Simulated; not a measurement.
## Cost against accuracy in the optics of WS2 (model structure)

Aim: to see which settings the spectrum of WS2 (model structure) depends on, and what each costs. The cell was made here by substitution or stacking, whether or not such a phase is known.

Calculated with an electronic-structure code; DFT, PBE, plane-wave PAW, default files, scalar-relativistic, independent-particle optical response without local fields.

### 1. Set-up

The cell holds 3 atoms: 1 W and 2 S. Cell: a = 3.234 Å, b = 3.234 Å, c = 30.036 Å, α = 90.0°, β = 90.0°, γ = 60.0°. All Mo replaced by W in a single layer of MoS2. Vacuum lies along c. The height across the vacuum is the one that the program set for its solve, not the one typed.

### 2. Relaxation

The structure was built or cut out here, so it is relaxed before any spectrum is computed.

This step: DFT, PBE, plane-wave PAW, default files, scalar-relativistic, relaxation.

The input, input.yaml:

```yaml
crystal:
  lattice:
    - [3.23372308, 0.0, 0.0]
    - [1.61686154, 2.80048634, 0.0]
    - [0.0, 0.0, 19.05749833]
  atoms:
    - { symbol: W, position: [0.33333333, 0.33333333, 0.5] }
    - { symbol: S, position: [0.0, 0.0, 0.41819555] }
    - { symbol: S, position: [0.66666667, 0.66666667, 0.58180445] }
  periodic: [true, true, false]
kpoints:
  mp_grid: { grid: [9, 9, 1] }
scf:
  occupations: { method: fermi_dirac, width: 0.05 }
hamiltonian:
  xc: pbe
  pseudopotentials: { kind: paw }
output:
  forces: true
  stress: true
relax:
  f_tol: 0.02
  max_steps: 50
  cell: {}
```

The run is started by

```sh
$ dft run input.yaml --threads 4 --pin off --max-ram 8192MiB --backend cpu --events-out ev --progress --plain --runs-dir out
```

Numbers of over 12 decimals in the logs are rounded to 6 here.

The log of the run:

```text
[...]
F+E_penalty+E_count = -12190.54880700 eV   max|allowed force component| = 2.900e-3 eV/Å   (the final SCF, on the basis selected at the relaxed cell)
  cell:  # Å, volume = 267.0735 Å³
    - [3.204272, 0.0, 0]
    - [1.602136, 2.774981, 0]
    - [0, 0, 30.035953]
  atoms:
    - { symbol: W, position: [0.333333, 0.333333, 0.317245] }
    - { symbol: S, position: [-8.85312106123695e-19, 0, 0.264597] }
    - { symbol: S, position: [0.666667, 0.666667, 0.369892] }
[key lines of the parts left out:]
SCF converged after 5 iterations
Free energy (F): -12190.548807 eV
Fermi energy:    -4.951772 eV
P = ½ c Tr σ = -0.0124 N/m
```

The job ended after 3.8 s (4 threads of Arm Neoverse V2, shared host; peak memory 0.53 GiB; 12 s of CPU time).

With the open boundary the program solves in a cell lengthened to 30.0 Å along the normal; volumes below are of that cell.

The steps of the relaxation:

| step | energy less that of the first step (eV) | largest force component (eV/Å) | volume (Å³) |
| --- | --- | --- | --- |
| 1 | 0.0000 | 0.1006 | 272.01 |
| 2 | -0.0054 | 0.0441 | 267.51 |
| 3 | -0.0056 | 0.0030 | 267.07 |
| 4* | -0.0055 | 0.0029 | 267.07 |

Relaxation steps marked * repeat the geometry before them on a plane-wave basis chosen anew for their cell, so energy and pressure can jump there.

The run keeps the 12 symmetry operations that it works with, so distortions that break them were not tested.

```csv
cell as run,before,after,change
a (Å),3.234,3.204,-0.9 %
b (Å),3.234,3.204,-0.9 %
```

The atoms that moved most (Å, along periodic axes as changes of fractional coordinates times the final cell, across vacuum about the mean position):

| atom | dx | dy | dz | length |
| --- | --- | --- | --- | --- |
| S3 | 0.000 | 0.000 | 0.022 | 0.022 |
| S2 | 0.000 | 0.000 | -0.022 | 0.022 |

The relaxed structure:

```xyz
3
Lattice="3.2043 0.0000 0.0000 1.6021 2.7750 0.0000 0.0000 0.0000 30.0360" Properties=species:S:1:pos:R:3
W     1.6021    0.9250    9.5287
S     0.0000    0.0000    7.9474
S     3.2043    1.8500   11.1101
```

The relaxation ends with a largest force component of 0.0029 eV/Å.

### 3. Spectrum

With the density converged, the vertical transitions are summed over the zone.

This step: DFT, PBE, plane-wave PAW, default files, scalar-relativistic, independent-particle optical response without local fields.

The input, input.yaml:

```yaml
crystal:
  lattice:
    - [3.2042717358, 0.0, 0.0]
    - [1.6021358679, 2.7749807238, 0.0]
    - [0.0, 0.0, 18.16]
  atoms:
    - { symbol: W, position: [0.3333333333, 0.3333333333, 0.5] }
    - { symbol: S, position: [0.0, 0.0, 0.4129229208] }
    - { symbol: S, position: [0.6666666667, 0.6666666667, 0.5870770792] }
kpoints:
  mp_grid: { grid: [13, 13, 1] }
scf:
  occupations: { method: fermi_dirac, width: 0.1 }
hamiltonian:
  xc: pbe
  pseudopotentials: { kind: paw }
output:
  optics:
    e_range: [0, 10]
    de: 0.05
    sigma: 0.1
    drude_damping: 0.05
    nscf_kmesh: { grid: [24, 24, 1] }
    bands: { spectra_wanted_up_to: 10 }
```

The log of the run:

```text
[...]
Crystal: 3 atoms, lattice volume = 161.475 Å³
Basis set: ecut = 420 eV, 3217 PW (Γ)
Bands: 17, of which v1, the nominal top of the filled ones, is band 13 counted from 1 (12 counted from 0)
[...]
k-points: 21 of 169
[...]
SCF 1 converged in 9 iterations: F = -12190.565750 eV  dr2 = 5.64e-13
[...]
SCF converged after 9 iterations
Free energy (F): -12190.565750 eV
[...]
Fermi energy:    0.618240 eV
[...]
(head of the table of spectra)
# intraband_term = drude
# n_periodic_directions = 2
# eps1_interband_at_0(xx yy zz xy xz yz) = 46.400646 46.400646 3.557279 -0.000000 0.000000 -0.000000
# eps1_interband_at_0_completed(xx yy zz) = 46.424643 46.424643 3.580751
# k_sum = mesh_cells
# eps2_relative_error = 0.0006
# drude_weight_relative_error = 0.0021
# eps1_interband_at_0_relative_error = 0.0037
# f_sum_interband_n_eff(xx yy zz) = 19.864095 19.864095 20.749746
# f_sum_interband_n_eff_momentum_only(xx yy zz) = 20.767015 20.767015 21.690034
# fermi_ev = 0.630021
# fermi_mp_grid = 24 24 1
# fermi_mp_shift = 0 0 0
# occupation_method = fermi_dirac
# smearing_width_ev = 1e-1
# drude_damping_ev = 5e-2
# drude_plasma_energy_squared_ev2(xx yy zz xy xz yz) = 6.656656 6.656656 0.000000 -0.000000 0.000000 0.000000
# drude_plasma_energy_ev(xx yy zz) = 2.580050 2.580050 0.000000
# f_sum_intraband_n_eff(xx yy zz) = 0.779555 0.779555 0.000000
# f_sum_n_eff(xx yy zz) = 20.643650 20.643650 20.749746 of n_electrons = 26.000000
```

It took 23 s on 4 threads; peak memory 1.4 GiB.

Read-outs, printed or worked out from the files:

```
strongest absorbance peak                           : 5.113 eV
peak absorbance                                     : 20.20 %
bands summed                                        : 41
spectra valid up to                                 : 14.87 eV
program's estimate of the k-sum error in Im epsilon : 0.06 %
electrons in the f-sum                              : 20.64
```

The absorbance of the free sheet, E ∥ x or y has structure finer than the step of the table below, so its rows give means over 0.25 eV, whole bins alone (the curve runs from 0.3 to 10 eV). Peaks (eV: height): 1.100: 15.0, 5.100: 20.2, 6.300: 18.4, 6.900: 18.9, 9.050: 14.3.

The absorbance of the free sheet, E ∥ x or y by photon energy; means over each step:

| photon energy (eV) | absorbance of the free sheet, E ∥ x or y (%) |
| --- | --- |
| 0.50 | 6.48 |
| 0.75 | 7.22 |
| 1.00 | 12.0 |
| 1.25 | 11.0 |
| 1.50 | 5.63 |
| 1.75 | 4.07 |
| 2.00 | 3.45 |
| 2.25 | 3.87 |
| 2.50 | 4.75 |
| 2.75 | 4.34 |
| 3.00 | 4.51 |
| 3.25 | 5.62 |
| 3.50 | 6.26 |
| 3.75 | 6.31 |
| 4.00 | 5.23 |
| 4.25 | 5.86 |
| 4.50 | 8.95 |
| 4.75 | 11.2 |
| 5.00 | 17.1 |
| 5.25 | 18.7 |
| 5.50 | 15.1 |
| 5.75 | 14.5 |
| 6.00 | 14.8 |
| 6.25 | 17.4 |
| 6.50 | 16.7 |
| 6.75 | 17.7 |
| 7.00 | 17.0 |
| 7.25 | 13.8 |
| 7.50 | 11.4 |
| 7.75 | 8.42 |
| 8.00 | 7.22 |
| 8.25 | 7.32 |
| 8.50 | 10.6 |
| 8.75 | 12.7 |
| 9.00 | 13.6 |
| 9.25 | 12.0 |
| 9.50 | 10.6 |
| 9.75 | 9.89 |

### 4. Coarser mesh, 9×9×1

The spectrum is a sum over the zone, so the mesh is the first thing to converge.

Edit input.yaml of step 3 so:

```diff
@@ -22,3 +22,3 @@
     drude_damping: 0.05
-    nscf_kmesh: { grid: [24, 24, 1] }
+    nscf_kmesh: { grid: [9, 9, 1] }
     bands: { spectra_wanted_up_to: 10 }
```

The log of the run:

```text
[...]
Crystal: 3 atoms, lattice volume = 161.475 Å³
Basis set: ecut = 420 eV, 3217 PW (Γ)
Bands: 17, of which v1, the nominal top of the filled ones, is band 13 counted from 1 (12 counted from 0)
[...]
k-points: 21 of 169
[...]
SCF 1 converged in 9 iterations: F = -12190.565750 eV  dr2 = 5.64e-13
[...]
SCF converged after 9 iterations
Free energy (F): -12190.565750 eV
[...]
Fermi energy:    0.618240 eV
[...]
(head of the table of spectra)
# intraband_term = drude
# n_periodic_directions = 2
[...]
# eps1_interband_at_0_completed(xx yy zz) = 46.403687 46.403687 3.581017
# k_sum = mesh_cells
# eps2_relative_error = 0.0012
# drude_weight_relative_error = 0.0013
# eps1_interband_at_0_relative_error = 0.0175
# f_sum_interband_n_eff(xx yy zz) = 19.863250 19.863250 20.750320
# f_sum_interband_n_eff_momentum_only(xx yy zz) = 20.763961 20.763961 21.691279
# fermi_ev = 0.630025
# fermi_mp_grid = 9 9 1
# fermi_mp_shift = 0 0 0
# occupation_method = fermi_dirac
# smearing_width_ev = 1e-1
# drude_damping_ev = 5e-2
[...]
# drude_plasma_energy_ev(xx yy zz) = 2.580322 2.580322 0.000000
# f_sum_intraband_n_eff(xx yy zz) = 0.779719 0.779719 0.000000
# f_sum_n_eff(xx yy zz) = 20.642970 20.642970 20.750320 of n_electrons = 26.000000
```

Elapsed: 7.6 s, on 4 threads; peak memory 0.91 GiB.

Read-outs, printed or worked out from the files:

* program's estimate of the k-sum error in Im epsilon: 0.12 %

The absorbance of the free sheet has structure finer than the step of the table below, so its rows give means over 0.5 eV, whole bins alone (the curve runs from 0.3 to 10 eV). Peaks (eV: height): base run 1.10: 15.0, 5.10: 20.2, 6.30: 18.4, 6.90: 18.9, 9.05: 14.3; coarser mesh, 9×9×1 1.10: 15.0, 5.10: 20.2, 6.30: 18.4, 6.90: 18.9, 9.05: 14.3.

The runs together. Table of absorbance of the free sheet by photon energy; means over each step:

```csv
photon energy (eV),base run (%),"coarser mesh, 9×9×1 (%)"
1.0,11.3,11.3
1.5,6.05,6.05
2.0,3.55,3.55
2.5,4.54,4.54
3.0,4.63,4.63
3.5,6.25,6.24
4.0,5.50,5.50
4.5,8.85,8.84
5.0,16.3,16.3
5.5,15.5,15.6
6.0,15.2,15.3
6.5,17.2,17.2
7.0,16.5,16.5
7.5,11.4,11.4
8.0,7.35,7.36
8.5,10.5,10.5
9.0,13.1,13.1
9.5,10.6,10.6
```

The strongest peak stays at 5.11 eV, in 32 % of the base run's time.

### 5. Another setting tried

In this try the input is made faulty on purpose, to show what that does.

Edit input.yaml of step 4 so:

```diff
@@ -13,2 +13,3 @@
   occupations: { method: fermi_dirac, width: 0.1 }
+  max_iter: 60
 hamiltonian:
@@ -20,5 +21,6 @@
     de: 0.05
-    sigma: 0.1
+    sigma: 0.03
     drude_damping: 0.05
-    nscf_kmesh: { grid: [9, 9, 1] }
+    nscf_kmesh: { grid: [8, 8, 1] }
     bands: { spectra_wanted_up_to: 10 }
+    kdotp_interpolation: "off"
```

The log of the run:

```text
[...]
Crystal: 3 atoms, lattice volume = 161.475 Å³
Basis set: ecut = 420 eV, 3217 PW (Γ)
Bands: 17, of which v1, the nominal top of the filled ones, is band 13 counted from 1 (12 counted from 0)
Symmetry: 12 space group operations
[...]
k-points: 21 of 169
[...]
SCF iter   1: F=—  HF=-12190.565872 eV  |F-HF|=—  |Δ(HF+E_count)|=         —  Δρ=2.49e-3  dr2=1.30e-2  ethr=1.77e-3  ⟨swp⟩=8.7  Hψ=2387  notcnv=0
[...]
SCF iter   9: F=-12190.565750 eV  HF=-12190.565750 eV  |F-HF|=3.64e-12  |Δ(HF+E_count)|=  1.82e-11  Δρ=2.41e-8  dr2=5.64e-13  ethr=1.00e-12  ⟨swp⟩=4.2  Hψ=1200  notcnv=0
SCF 1 converged in 9 iterations: F = -12190.565750 eV  dr2 = 5.64e-13
[...]
NSCF: frozen V_eff on 10 k-points
WARN: output.optics: on 19 of the rows wanted, those up to 10.000 eV, the energy-loss function is not bounded in the bands left out, and is left empty along some axis. In full: what the bands over the 40 summed would add to eps1, eps2 and the energy-loss function is held between a lower and an upper bound (17 Lanczos steps). eps1, eps2 and their loss function (loss_summed_bands) are given on every row as the summed b [...]
SCF converged after 9 iterations
Free energy (F): -12190.565750 eV
[...]
Internal energy: -12190.521359 eV  (E = F + TS)
E sigma→0 (E₀):  -12190.543554 eV
Entropy (-TS):   -0.044391 eV (-14.797 meV/atom)
Fermi energy:    0.618240 eV
[...]
--- Band table (eV; the first three rows and the last of 21) ---
  k-point 0: bands = [... 9 lower, -2.5579, -0.2127, -0.1259, -0.1259, 0.1342, 0.1342, 4.0548, 4.0548]
  k-point 1: bands = [... 9 lower, -2.2552, -0.9998, -0.6711, -0.2267, 0.5916, 0.6743, 3.7458, 4.0171]
  k-point 2: bands = [... 9 lower, -2.3767, -1.8252, -1.2061, -0.3861, 0.9431, 1.1980, 3.3216, 3.9861]
  k-point 20: bands = [... 9 lower, -3.6927, -3.4411, -3.2096, 1.1350, 1.1743, 1.9410, 3.8913, 4.7100]
```

Run time: 4.3 s. Hardware: 4 threads; peak memory 0.42 GiB.

The run finished. A setting was moved off its sound value on purpose, so it serves as a test and not as the result.

The fault put into the input: a coarse mesh summed at its points with narrow lines (output.optics.kdotp_interpolation = "off", output.optics.nscf_kmesh.grid = [8, 8, 1] and output.optics.sigma = 0.03).

The base run's input doesn't have this fault.

The absorbance of the free sheet has structure finer than the step of the table below, so its rows give means over 0.25 eV, whole bins alone (the curve runs from 0.3 to 10 eV). Peaks (eV: height): sound run 1.100: 15.0, 5.100: 20.2, 6.300: 18.4, 6.900: 18.9, 9.050: 14.3; this run 1.050: 33.8, 5.050: 35.1, 5.400: 36.6, 6.250: 30.8, 6.750: 32.7, 6.900: 28.3, 7.250: 30.4.

The runs together. Absorbance of the free sheet against photon energy; means over each step:

| photon energy (eV) | sound run (%) | this run (%) |
| --- | --- | --- |
| 0.50 | 6.48 | 1.45 |
| 0.75 | 7.22 | 0.957 |
| 1.00 | 12.0 | 11.9 |
| 1.25 | 11.0 | 12.7 |
| 1.50 | 5.63 | 1.08 |
| 1.75 | 4.07 | 4.88 |
| 2.00 | 3.45 | 3.04 |
| 2.25 | 3.87 | 3.32 |
| 2.50 | 4.75 | 5.06 |
| 2.75 | 4.34 | 1.92 |
| 3.00 | 4.51 | 5.99 |
| 3.25 | 5.62 | 4.57 |
| 3.50 | 6.26 | 7.14 |
| 3.75 | 6.31 | 5.53 |
| 4.00 | 5.23 | 3.44 |
| 4.25 | 5.86 | 4.09 |
| 4.50 | 8.95 | 10.6 |
| 4.75 | 11.2 | 9.08 |
| 5.00 | 17.1 | 15.7 |
| 5.25 | 18.7 | 12.8 |
| 5.50 | 15.1 | 19.9 |
| 5.75 | 14.5 | 12.3 |
| 6.00 | 14.8 | 12.7 |
| 6.25 | 17.4 | 15.2 |
| 6.50 | 16.7 | 9.92 |
| 6.75 | 17.7 | 19.3 |
| 7.00 | 17.0 | 16.2 |
| 7.25 | 13.8 | 15.5 |
| 7.50 | 11.4 | 10.3 |
| 7.75 | 8.42 | 7.80 |
| 8.00 | 7.22 | 2.90 |
| 8.25 | 7.32 | 4.53 |
| 8.50 | 10.6 | 10.5 |
| 8.75 | 12.7 | 17.8 |
| 9.00 | 13.6 | 11.1 |
| 9.25 | 12.0 | 6.74 |
| 9.50 | 10.6 | 14.2 |
| 9.75 | 9.89 | 8.90 |

### 6. Uniaxial strain, x +4.0 %

Deforming the cell changes overlaps and with them gaps and oscillator strengths.

The input, input.yaml:

```yaml
crystal:
  lattice:
    - [3.3324426053, 0.0, 0.0]
    - [1.6662213026, 2.7749807238, 0.0]
    - [0.0, 0.0, 18.16]
  atoms:
    - { symbol: W, position: [0.3333333333, 0.3333333333, 0.5] }
    - { symbol: S, position: [0.0, 0.0, 0.4129229208] }
    - { symbol: S, position: [0.6666666667, 0.6666666667, 0.5870770792] }
kpoints:
  mp_grid: { grid: [13, 13, 1] }
scf:
  occupations: { method: fermi_dirac, width: 0.1 }
hamiltonian:
  xc: pbe
  pseudopotentials: { kind: paw }
output:
  optics:
    e_range: [0, 10]
    de: 0.05
    sigma: 0.1
    drude_damping: 0.05
    nscf_kmesh: { grid: [22, 22, 1] }
    bands: { spectra_wanted_up_to: 10 }
```

The log of the run:

```text
[...]
Crystal: 3 atoms, lattice volume = 167.934 Å³
Basis set: ecut = 420 eV, 3341 PW (Γ)
Bands: 17, of which v1, the nominal top of the filled ones, is band 13 counted from 1 (12 counted from 0)
[...]
k-points: 49 of 169
[...]
SCF 1 converged in 9 iterations: F = -12190.505008 eV  dr2 = 1.36e-12
[...]
SCF converged after 9 iterations
Free energy (F): -12190.505008 eV
[...]
Fermi energy:    0.368767 eV
[...]
(head of the table of spectra)
# intraband_term = drude
# n_periodic_directions = 2
[...]
# eps1_interband_at_0_completed(xx yy zz) = 39.276684 44.940146 3.542688
# k_sum = mesh_cells
# eps2_relative_error = 0.0044
# drude_weight_relative_error = 0.0077
# eps1_interband_at_0_relative_error = 0.0137
# f_sum_interband_n_eff(xx yy zz) = 19.743951 19.844934 20.614843
# f_sum_interband_n_eff_momentum_only(xx yy zz) = 20.612900 20.734181 21.557548
# fermi_ev = 0.375392
# fermi_mp_grid = 22 22 1
# fermi_mp_shift = 0 0 0
# occupation_method = fermi_dirac
# smearing_width_ev = 1e-1
# drude_damping_ev = 5e-2
[...]
# drude_plasma_energy_ev(xx yy zz) = 2.495704 2.406468 0.000000
# f_sum_intraband_n_eff(xx yy zz) = 0.758595 0.705316 0.000000
# f_sum_n_eff(xx yy zz) = 20.502547 20.550251 20.614843 of n_electrons = 26.000000
```

Wall time 37 s (4 threads); peak memory 2 GiB.

Numbers from this step:

```
strongest absorbance peak                           : 4.924 eV
peak absorbance                                     : 20.53 %
spectra valid up to                                 : 14.65 eV
program's estimate of the k-sum error in Im epsilon : 0.44 %
electrons in the f-sum                              : 20.50
```

The atoms keep their fractional positions in the strained cell; they aren't relaxed.

The strongest peak goes from 5.11 to 4.92 eV, at 1.6 times the base run's time.

### 7. Biaxial strain, x +4.0 %, y +4.0 %

Edit input.yaml of step 6 so:

```diff
@@ -3,3 +3,3 @@
     - [3.3324426053, 0.0, 0.0]
-    - [1.6662213026, 2.7749807238, 0.0]
+    - [1.6662213026, 2.8859799528, 0.0]
     - [0.0, 0.0, 18.16]
@@ -10,3 +10,3 @@
 kpoints:
-  mp_grid: { grid: [13, 13, 1] }
+  mp_grid: { grid: [12, 12, 1] }
 scf:
@@ -22,3 +22,3 @@
     drude_damping: 0.05
-    nscf_kmesh: { grid: [22, 22, 1] }
+    nscf_kmesh: { grid: [21, 21, 1] }
     bands: { spectra_wanted_up_to: 10 }
```

The log of the run:

```text
[...]
Crystal: 3 atoms, lattice volume = 174.651 Å³
Basis set: ecut = 420 eV, 3457 PW (Γ)
Bands: 17, of which v1, the nominal top of the filled ones, is band 13 counted from 1 (12 counted from 0)
[...]
k-points: 19 of 144
[...]
SCF 1 converged in 9 iterations: F = -12190.423489 eV  dr2 = 3.14e-13
[...]
SCF converged after 9 iterations
Free energy (F): -12190.423489 eV
[...]
Fermi energy:    0.133971 eV
[...]
(head of the table of spectra)
# intraband_term = drude
# n_periodic_directions = 2
[...]
# eps1_interband_at_0_completed(xx yy zz) = 36.740712 36.740712 3.501247
# k_sum = mesh_cells
# eps2_relative_error = 0.0056
# drude_weight_relative_error = 0.0044
# eps1_interband_at_0_relative_error = 0.0231
# f_sum_interband_n_eff(xx yy zz) = 19.708049 19.708049 20.480288
# f_sum_interband_n_eff_momentum_only(xx yy zz) = 20.561088 20.561088 21.418281
# fermi_ev = 0.125339
# fermi_mp_grid = 21 21 1
# fermi_mp_shift = 0 0 0
# occupation_method = fermi_dirac
# smearing_width_ev = 1e-1
# drude_damping_ev = 5e-2
[...]
# drude_plasma_energy_ev(xx yy zz) = 2.356406 2.356406 0.000000
# f_sum_intraband_n_eff(xx yy zz) = 0.703327 0.703327 0.000000
# f_sum_n_eff(xx yy zz) = 20.411376 20.411376 20.480288 of n_electrons = 26.000000
```

The job ended after 19 s (4 threads; peak memory 1.3 GiB; 72 s of CPU time).

This step gave:

* strongest absorbance peak: 4.781 eV
* peak absorbance: 21.13 %
* spectra valid up to: 14.56 eV
* program's estimate of the k-sum error in Im epsilon: 0.56 %
* electrons in the f-sum: 20.41

The atoms keep their fractional positions in the strained cell; they aren't relaxed.

[end of part 1 of 2]

[Logs are printed without paths, hosts, clocks, repeated set-up lines and the standing remarks that a program may print on its own settings, such as how far it seeks lower states.]

[Hosts, paths, dates, database ids (printed as entryN), source tags and the programs' standing remarks are cut or masked in the printed files.]
